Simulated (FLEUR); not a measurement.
# MnSe: cost and accuracy of the basis cutoff

Aim: see how far the moments and order energies of MnSe move with the basis cutoff, and what each rung costs.

Method: PBE with U = 3.2 eV on Mn d; all-electron FLAPW, Dirac cores, scalar-relativistic bands, in FLEUR MaX-R8.1.

The database entry behind the starting cell is an old determination (1938), so it need not match the best structure at ambient conditions.

### Step 1. The structure

Symmetry: F-43m, No. 216, cubic system. Conventional cell: a = 5.820 Å, b = 5.820 Å, c = 5.820 Å, α = 90.00°, β = 90.00°, γ = 90.00°. Nearest to Mn lie 4 Se at 2.52 Å. Se has 4 Mn at 2.52 Å nearest. Farther neighbours and most contacts between anions are not listed.

Structure file:

```cif
data_structure
_symmetry_space_group_name_H-M 'P 1'
_symmetry_Int_Tables_number 1
_cell_length_a 4.1154
_cell_length_b 4.1154
_cell_length_c 4.1154
_cell_angle_alpha 60.000
_cell_angle_beta 60.000
_cell_angle_gamma 60.000
_cell_volume 49.28
loop_
_atom_site_label
_atom_site_type_symbol
_atom_site_fract_x
_atom_site_fract_y
_atom_site_fract_z
_atom_site_occupancy
Mn1 Mn 0.00000 0.00000 0.00000 1
Se2 Se 0.25000 0.25000 0.25000 1
```

### Step 2. Rung 1 (Kmax 2.16 1/bohr), start ferro +

The ladder starts at a small basis and climbs, to see from where on the results stand still.

inpgen writes inp.xml from crystal.txt; cutoffs, mixing, functional, smearing and local orbitals are then set in the file. The k list default-1 (kpts.xml, not shown) is a Γ-centred 6×6×6 mesh; where the ranks do not divide the number of points, some are split in two of half the weight.

File inp.xml:

```
<?xml version="1.0" encoding="UTF-8" standalone="no"?>
<fleurInput fleurInputVersion="0.39">
   <comment>
      MnSe
   </comment>
   <calculationSetup>
      <cutoffs Kmax="2.16" Gmax="6.5" GmaxXC="6.5" numbands="0"/>
      <scfLoop itmax="130" minDistance="0.0001" maxIterBroyd="15" imix="Anderson" alpha="0.05" precondParam="0.0" spinf="2.0" sdNocoIR="T"/>
      <coreElectrons ctail="T" frcor="F" kcrel="0" coretail_lmax="0"/>
      <xcFunctional name="pbe" relativisticCorrections="F"/>
      <magnetism jspins="2"/>
      <soc l_soc="F" theta="0.0" phi="0.0" spav="F"/>
      <expertModes spex="0" secvar="F"/>
      <geometryOptimization l_f="F" forcealpha="1.0" forcemix="BFGS" epsdisp="0.00001" epsforce="0.00001"/>
      <ldaU l_linMix="F" mixParam="0.05" spinf="1.0"/>
   </calculationSetup>
   <cell>
      <bzIntegration valenceElectrons="31.0" mode="hist" fermiSmearingEnergy="0.00183747">
         <kPointListSelection listName="default-1"/>
         <xi:include xmlns:xi="http://www.w3.org/2001/XInclude" href="kpts.xml"> </xi:include>
      </bzIntegration>
      <xi:include xmlns:xi="http://www.w3.org/2001/XInclude" href="sym.xml"> </xi:include>
      <bulkLattice scale="1.0">
         <bravaisMatrix>
            <row-1>    0.0000000000000000     5.4991030225859996     5.4991030225859996</row-1>
            <row-2>    5.4991030225859996     0.0000000000000000     5.4991030225859996</row-2>
            <row-3>    5.4991030225859996     5.4991030225859996     0.0000000000000000</row-3>
         </bravaisMatrix>
      </bulkLattice>
   </cell>
   <atomSpecies>
      <species name="Manganese 4.500" element="Mn" atomicNumber="25">
         <mtSphere radius="2.32" gridPoints="767" logIncrement="0.016"/>
         <atomicCutoffs lmax="8" lnonsphr="6"/>
         <electronConfig flipSpins="F">
            <coreConfig>(1s1/2) (2s1/2) (2p1/2) (2p3/2)</coreConfig>
            <valenceConfig>(3s1/2) (3p1/2) (3p3/2) (4s1/2) (3d3/2) (3d5/2)</valenceConfig>
            <stateOccupation state="(3d3/2)" spinUp="1.75" spinDown="0.25"/>
            <stateOccupation state="(3d5/2)" spinUp="3.0" spinDown="0.0"/>
         </electronConfig>
         <energyParameters s="4" p="4" d="3" f="4"/>
         <ldaU l="2" U="3.2" J="0.0" l_amf="F"/>
         <lo type="SCLO" l="0" n="3" eDeriv="0"/>
         <lo type="SCLO" l="1" n="3" eDeriv="0"/>
      </species>
      <species name="Selenium (Se)" element="Se" atomicNumber="34">
         <mtSphere radius="2.32" gridPoints="767" logIncrement="0.016"/>
         <atomicCutoffs lmax="8" lnonsphr="6"/>
         <electronConfig flipSpins="F">
            <coreConfig>(1s1/2) (2s1/2) (2p1/2) (2p3/2) (3s1/2) (3p1/2) (3p3/2)</coreConfig>
            <valenceConfig>(4s1/2) (3d3/2) (3d5/2) (4p1/2) (4p3/2)</valenceConfig>
            <stateOccupation state="(4p1/2)" spinUp="0.666667" spinDown="0.666667"/>
            <stateOccupation state="(4p3/2)" spinUp="1.333333" spinDown="1.333333"/>
         </electronConfig>
         <energyParameters s="4" p="4" d="3" f="4"/>
      </species>
   </atomSpecies>
   <atomGroups>
      <atomGroup species="Manganese 4.500">
         <relPos label="                   1">.0000000000 .0000000000 .0000000000</relPos>
         <force calculate="T" relaxXYZ="TTT"/>
      </atomGroup>
      <atomGroup species="Selenium (Se)">
         <relPos label="                   2">1.000/4.000 1.000/4.000 1.000/4.000</relPos>
         <force calculate="T" relaxXYZ="TTT"/>
      </atomGroup>
   </atomGroups>
   <output dos="F" band="F" slice="F">
      <bandDOS minEnergy="-.5*Htr" maxEnergy="0.5*Htr" sigma="0.015" storeEVData="T"/>
      <plotting iplot="0" polar="F">
         <plot TwoD="T" vec1="  1.0  0.0  0.0" vec2="  0.0  1.0  0.0" vec3="  0.0  0.0  1.0" zero="  0.0  0.0  0.0" file="plot"/>
      </plotting>
      <moessbauerParams electricFieldGradient="F" isomerShift="F" coreHyperfine="F" valenceHyperfine="F"/>
   </output>
</fleurInput>
```

File crystal.txt:

```
MnSe
&input film=F cartesian=F /
0.00000000000  2.91000000000  2.91000000000
2.91000000000  0.00000000000  2.91000000000
2.91000000000  2.91000000000  0.00000000000
1.8897261246
1.0 1.0 1.0

2
25 0.00000000000  0.00000000000  0.00000000000 : 4.500
34 0.25000000000  0.25000000000  0.25000000000

&kpt div1=6 div2=6 div3=6 gamma=T /
```

Command:

```console
> OMP_NUM_THREADS=1 inpgen -f crystal.txt > inpgen.log  # inp.xml is then edited as shown
> OMP_NUM_THREADS=1 mpirun -n 4 fleur_MPI > fleur.log
```

Output:

```text
Welcome to FLEUR        (www.flapw.de)
      MaX-Release 8.1          (www.max-centre.eu)

 ========== k-point set info ==========
 Selected k-point list: default-1
 k-point list type: mesh
 6 x 6 x 6
 Number of k points: 16

 ------------Calculation Setup---------------------------
 Number of MPI-tasks      :            4
 Number of PE/node        :            4
 Number of OMP-threads    :            1
 k-points in parallel     :            4
 pe's per k-point         :            1
 No of k-point loops      :            4
 Eigenvalue solver        :       lapack
 Number of basis functions:           76
 Approximate size of matrices (H+S) per k-point:         0.000 GB
 --------------------------------------------------------
 no density matrix found ... skipping LDA+U
 Reset of history
 Iteration:     1   Distance:      22.90539141 me/bohr^3
 Iteration:     2   Distance:      18.53607058 me/bohr^3
 Iteration:     3   Distance:      15.88388669 me/bohr^3
 Iteration:     4   Distance:       6.96883607 me/bohr^3
 Iteration:     5   Distance:       5.66554466 me/bohr^3
 Iteration:     6   Distance:       3.03420051 me/bohr^3
 Iteration:     7   Distance:       1.55141590 me/bohr^3
 Iteration:     8   Distance:       0.76802946 me/bohr^3
 Iteration:     9   Distance:       0.14714274 me/bohr^3
 Iteration:    10   Distance:       0.11127802 me/bohr^3
 Iteration:    11   Distance:       0.04532756 me/bohr^3
 Iteration:    12   Distance:       0.05199478 me/bohr^3
 Iteration:    13   Distance:       0.00784507 me/bohr^3
 Iteration:    14   Distance:       0.00592183 me/bohr^3
 Iteration:    15   Distance:       0.00051032 me/bohr^3
 Iteration:    16   Distance:       0.00041502 me/bohr^3
 Iteration:    17   Distance:       0.00039686 me/bohr^3
 Iteration:    18   Distance:       0.00024847 me/bohr^3
 Iteration:    19   Distance:       0.00006497 me/bohr^3

 ********************************************************************
 Run finished successfully
 Stop message:
   all done
 ********************************************************************

--- out.xml (last complete iteration) ---
<iteration numberForCurrentRun="   19" overallNumber="   19">
         [... left out ...]
         <bandgap value="0.2397826907" units="eV"/>
         <sumValenceSingleParticleEnergies value="-34.5568955282" units="Htr"/>
         <FermiEnergy value="0.1263548011" units="Htr"/>
         <valenceDensity>
            <mtCharges spin="1">
               <mtCharge atomType="1" total="8.5238458" s="1.1872595" p="3.1580260" d="4.1581864" f="0.0146625"/>
               <mtCharge atomType="2" total="7.1994663" s="0.7806042" p="1.3985940" d="4.9722573" f="0.0327045"/>
            </mtCharges>
            <mtCharges spin="2">
               <mtCharge atomType="1" total="4.5372655" s="1.1159179" p="3.0785075" d="0.3296700" f="0.0095568"/>
               <mtCharge atomType="2" total="7.0300104" s="0.7655722" p="1.2939074" d="4.9657739" f="0.0026612"/>
            </mtCharges>
            <spinDependentCharge spin="1" total="17.9973418" interstitial="2.2740297" mtSpheres="15.7233121"/>
            <spinDependentCharge spin="2" total="13.0026582" interstitial="1.4353823" mtSpheres="11.5672758"/>
            <totalCharge value="31.0000000000"/>
         </valenceDensity>
         [... left out ...]
         <magneticMomentsInMTSpheres units="muBohr">
            <globalMagMoment atomType="1" vec="0.00000   0.00000   3.98658"/>
            <localMagMoment atomType="1" vec="0.00000   0.00000   3.98658"/>
            <globalMagMoment atomType="2" vec="0.00000   0.00000   0.16946"/>
            <localMagMoment atomType="2" vec="0.00000   0.00000   0.16946"/>
         </magneticMomentsInMTSpheres>
         [... left out ...]
         <totalEnergy value="    -3588.1230745343" units="Htr">
            <sumOfEigenvalues value="    -2092.8372039899">
               <coreElectrons value="-2058.2803084617"/>
               <valenceElectrons value="-34.5568955282"/>
            </sumOfEigenvalues>
            <densityCoulombPotentialIntegral value="-5571.7687324496"/>
            <densityEffectivePotentialIntegral value="-5753.8120461298"/>
            <chargeDenXCDenIntegral value="-140.0498964210"/>
            <FockExchangeEnergyValence value="0.0000000000"/>
            <FockExchangeEnergyCore value="0.0000000000"/>
         [... left out ...]
            <dftUCorrection value="-0.2049631614"/>
            <tkbTimesEntropy value="0.0000389660"/>
            <freeEnergy value="-3588.1231135003"/>
            <extrapolationTo0K value="-3588.1230940173"/>
         </totalEnergy>
         [... left out ...]
         <ldaUDensityMatrixConvergence>
            <distance spin="1" distance="0.000000"/>
            <distance spin="2" distance="0.000001"/>
         </ldaUDensityMatrixConvergence>
         <densityConvergence units="me/bohr^3">
            <chargeDensity spin="1" distance="0.0000350763"/>
            <chargeDensity spin="2" distance="0.0000329680"/>
            <overallChargeDensity distance="0.0000649695"/>
            <spinDensity distance="0.0000203330"/>
         </densityConvergence>
      </iteration>
```

The job ended after 8.6 s (4 MPI ranks of Arm Neoverse N1, shared host; peak memory 0.16 GiB; 34 s of CPU time).

This step gave:

```yaml
free_energy: -97637.8039 eV
program_s_band_gap_on_this_mesh_in_a_metal_only_a_level_spacing: 0.2398 eV
magnetization: 4.995 μB
final_state: ferromagnetic
largest_moment: 3.987 μB
```

After 19 cycles the largest moment stands at 3.99 μB.

### Step 3. Rung 1 (Kmax 2.16 1/bohr), start antiferro q=(0,0,1/2) +-

The second start gives the energy difference between the two end states, the quantity that is followed up the ladder. Its q is in fractions of the primitive cell's reciprocal vectors.

The k list default-1 (kpts.xml, not shown) is a Γ-centred 6×6×3 mesh.

inp.xml, as its differences from that of step 2:

```diff
@@ -17,3 +17,3 @@
    <cell>
-      <bzIntegration valenceElectrons="31.0" mode="hist" fermiSmearingEnergy="0.00183747">
+      <bzIntegration valenceElectrons="62.0" mode="hist" fermiSmearingEnergy="0.00183747">
          <kPointListSelection listName="default-1"/>
@@ -26,3 +26,3 @@
             <row-2>    5.4991030225859996     0.0000000000000000     5.4991030225859996</row-2>
-            <row-3>    5.4991030225859996     5.4991030225859996     0.0000000000000000</row-3>
+            <row-3>   10.9982060451719992    10.9982060451719992     0.0000000000000000</row-3>
          </bravaisMatrix>
@@ -39,2 +39,16 @@
             <stateOccupation state="(3d5/2)" spinUp="3.0" spinDown="0.0"/>
+         </electronConfig>
+         <energyParameters s="4" p="4" d="3" f="4"/>
+         <ldaU l="2" U="3.2" J="0.0" l_amf="F"/>
+         <lo type="SCLO" l="0" n="3" eDeriv="0"/>
+         <lo type="SCLO" l="1" n="3" eDeriv="0"/>
+      </species>
+      <species name="Manganese -4.500" element="Mn" atomicNumber="25">
+         <mtSphere radius="2.32" gridPoints="767" logIncrement="0.016"/>
+         <atomicCutoffs lmax="8" lnonsphr="6"/>
+         <electronConfig flipSpins="F">
+            <coreConfig>(1s1/2) (2s1/2) (2p1/2) (2p3/2)</coreConfig>
+            <valenceConfig>(3s1/2) (3p1/2) (3p3/2) (4s1/2) (3d3/2) (3d5/2)</valenceConfig>
+            <stateOccupation state="(3d3/2)" spinUp="0.25" spinDown="1.75"/>
+            <stateOccupation state="(3d5/2)" spinUp="0.0" spinDown="3.0"/>
          </electronConfig>
@@ -62,4 +76,12 @@
       </atomGroup>
+      <atomGroup species="Manganese -4.500">
+         <relPos label="                   2">.0000000000 .0000000000 1.000/2.000</relPos>
+         <force calculate="T" relaxXYZ="TTT"/>
+      </atomGroup>
       <atomGroup species="Selenium (Se)">
-         <relPos label="                   2">1.000/4.000 1.000/4.000 1.000/4.000</relPos>
+         <relPos label="                   3">1.000/4.000 1.000/4.000 1.000/8.000</relPos>
+         <force calculate="T" relaxXYZ="TTT"/>
+      </atomGroup>
+      <atomGroup species="Selenium (Se)">
+         <relPos label="                   4">1.000/4.000 1.000/4.000 -3.000/8.000</relPos>
          <force calculate="T" relaxXYZ="TTT"/>
```

File crystal.txt:

```
MnSe
&input film=F cartesian=F /
0.00000000000  2.91000000000  2.91000000000
2.91000000000  0.00000000000  2.91000000000
5.82000000000  5.82000000000  0.00000000000
1.8897261246
1.0 1.0 1.0

4
25 0.00000000000  0.00000000000  0.00000000000 : 4.500
25 0.00000000000  0.00000000000  0.50000000000 : -4.500
34 0.25000000000  0.25000000000  0.12500000000
34 0.25000000000  0.25000000000  0.62500000000

&kpt div1=6 div2=6 div3=3 gamma=T /
```

Output:

```text
[banner, memory and clock lines left out]
Welcome to FLEUR        (www.flapw.de)
      MaX-Release 8.1          (www.max-centre.eu)

 ========== k-point set info ==========
 Selected k-point list: default-1
 k-point list type: mesh
 0 x 0 x 0
 Number of k points: 36

 [... set-up left out ...]
 no density matrix found ... skipping LDA+U
 Reset of history
 Iteration:     1   Distance:      22.22981820 me/bohr^3
 Iteration:     2   Distance:      18.35931083 me/bohr^3
 Iteration:     3   Distance:      15.69182331 me/bohr^3
 Iteration:     4   Distance:       7.02100510 me/bohr^3
 Iteration:     5   Distance:       6.07186232 me/bohr^3
 Iteration:     6   Distance:       3.35836545 me/bohr^3
 Iteration:     7   Distance:       2.49431325 me/bohr^3
 Iteration:     8   Distance:       0.92973335 me/bohr^3
[... lines left out ...]
 Iteration:    15   Distance:       0.00297913 me/bohr^3
 Iteration:    16   Distance:       0.00049517 me/bohr^3
 Iteration:    17   Distance:       0.00046141 me/bohr^3
 Iteration:    18   Distance:       0.00028443 me/bohr^3
 Iteration:    19   Distance:       0.00016484 me/bohr^3
 Iteration:    20   Distance:       0.00007665 me/bohr^3

 ********************************************************************
 Run finished successfully
 Stop message:
   all done
 ********************************************************************

--- out.xml (last complete iteration) ---
<iteration numberForCurrentRun="   20" overallNumber="   20">
         [... left out ...]
         <bandgap value="0.5812590219" units="eV"/>
         <sumValenceSingleParticleEnergies value="-69.0276284772" units="Htr"/>
         <FermiEnergy value="0.1309824202" units="Htr"/>
         [... left out ...]
         <magneticMomentsInMTSpheres units="muBohr">
            <globalMagMoment atomType="1" vec="0.00000   0.00000   3.83332"/>
            <globalMagMoment atomType="2" vec="0.00000   0.00000  -3.83333"/>
            <globalMagMoment atomType="3" vec="0.00000   0.00000   0.06788"/>
            <globalMagMoment atomType="4" vec="0.00000   0.00000  -0.06787"/>
         </magneticMomentsInMTSpheres>
         [... left out ...]
         <totalEnergy value="    -7176.2561728654" units="Htr">
            <sumOfEigenvalues value="    -4185.5575565044">
               <coreElectrons value="-4116.5299280271"/>
               <valenceElectrons value="-69.0276284772"/>
            </sumOfEigenvalues>
         [... left out ...]
            <freeEnergy value="-7176.2561762434"/>
            <extrapolationTo0K value="-7176.2561745544"/>
         </totalEnergy>
         [... left out ...]
         <ldaUDensityMatrixConvergence>
            <distance spin="1" distance="0.000003"/>
            <distance spin="2" distance="0.000003"/>
         </ldaUDensityMatrixConvergence>
         <densityConvergence units="me/bohr^3">
            <chargeDensity spin="1" distance="0.0000408642"/>
            <chargeDensity spin="2" distance="0.0000421212"/>
            <overallChargeDensity distance="0.0000766530"/>
            <spinDensity distance="0.0000318197"/>
         </densityConvergence>
      </iteration>
```

It took 35 s on 4 MPI ranks; peak memory 0.41 GiB; 2.3 min of CPU time.

Spin moment in the muffin-tin sphere by atom:

```csv
atom,spin moment in the muffin-tin sphere (μB)
Mn1,3.83
Mn2,-3.83
Se3,0.07
Se4,-0.07
```

Numbers from this step:

```yaml
free_energy: -195275.8786 eV
program_s_band_gap_on_this_mesh_in_a_metal_only_a_level_spacing: 0.5813 eV
magnetization: 0 μB
final_state: antiferromagnetic
```

This start lies -135.4 meV a seeded atom from the first; its largest moment is 3.83 μB.

(Continued in part 2 of 4.)

[Logs and program files are shortened in this print: banners, set-up blocks, solver, clock and traceback lines can be left out without a mark of their own.]

[Logs are printed without paths, hosts, clocks, repeated set-up lines and the standing remarks that a program may print on its own settings, such as how far it seeks lower states.]

[Hosts, paths, dates, database ids (printed as entryN), source tags and the programs' standing remarks are cut or masked in the printed files.]

[Where a cell is said to come from a database of computed structures, the database is the Materials Project.]
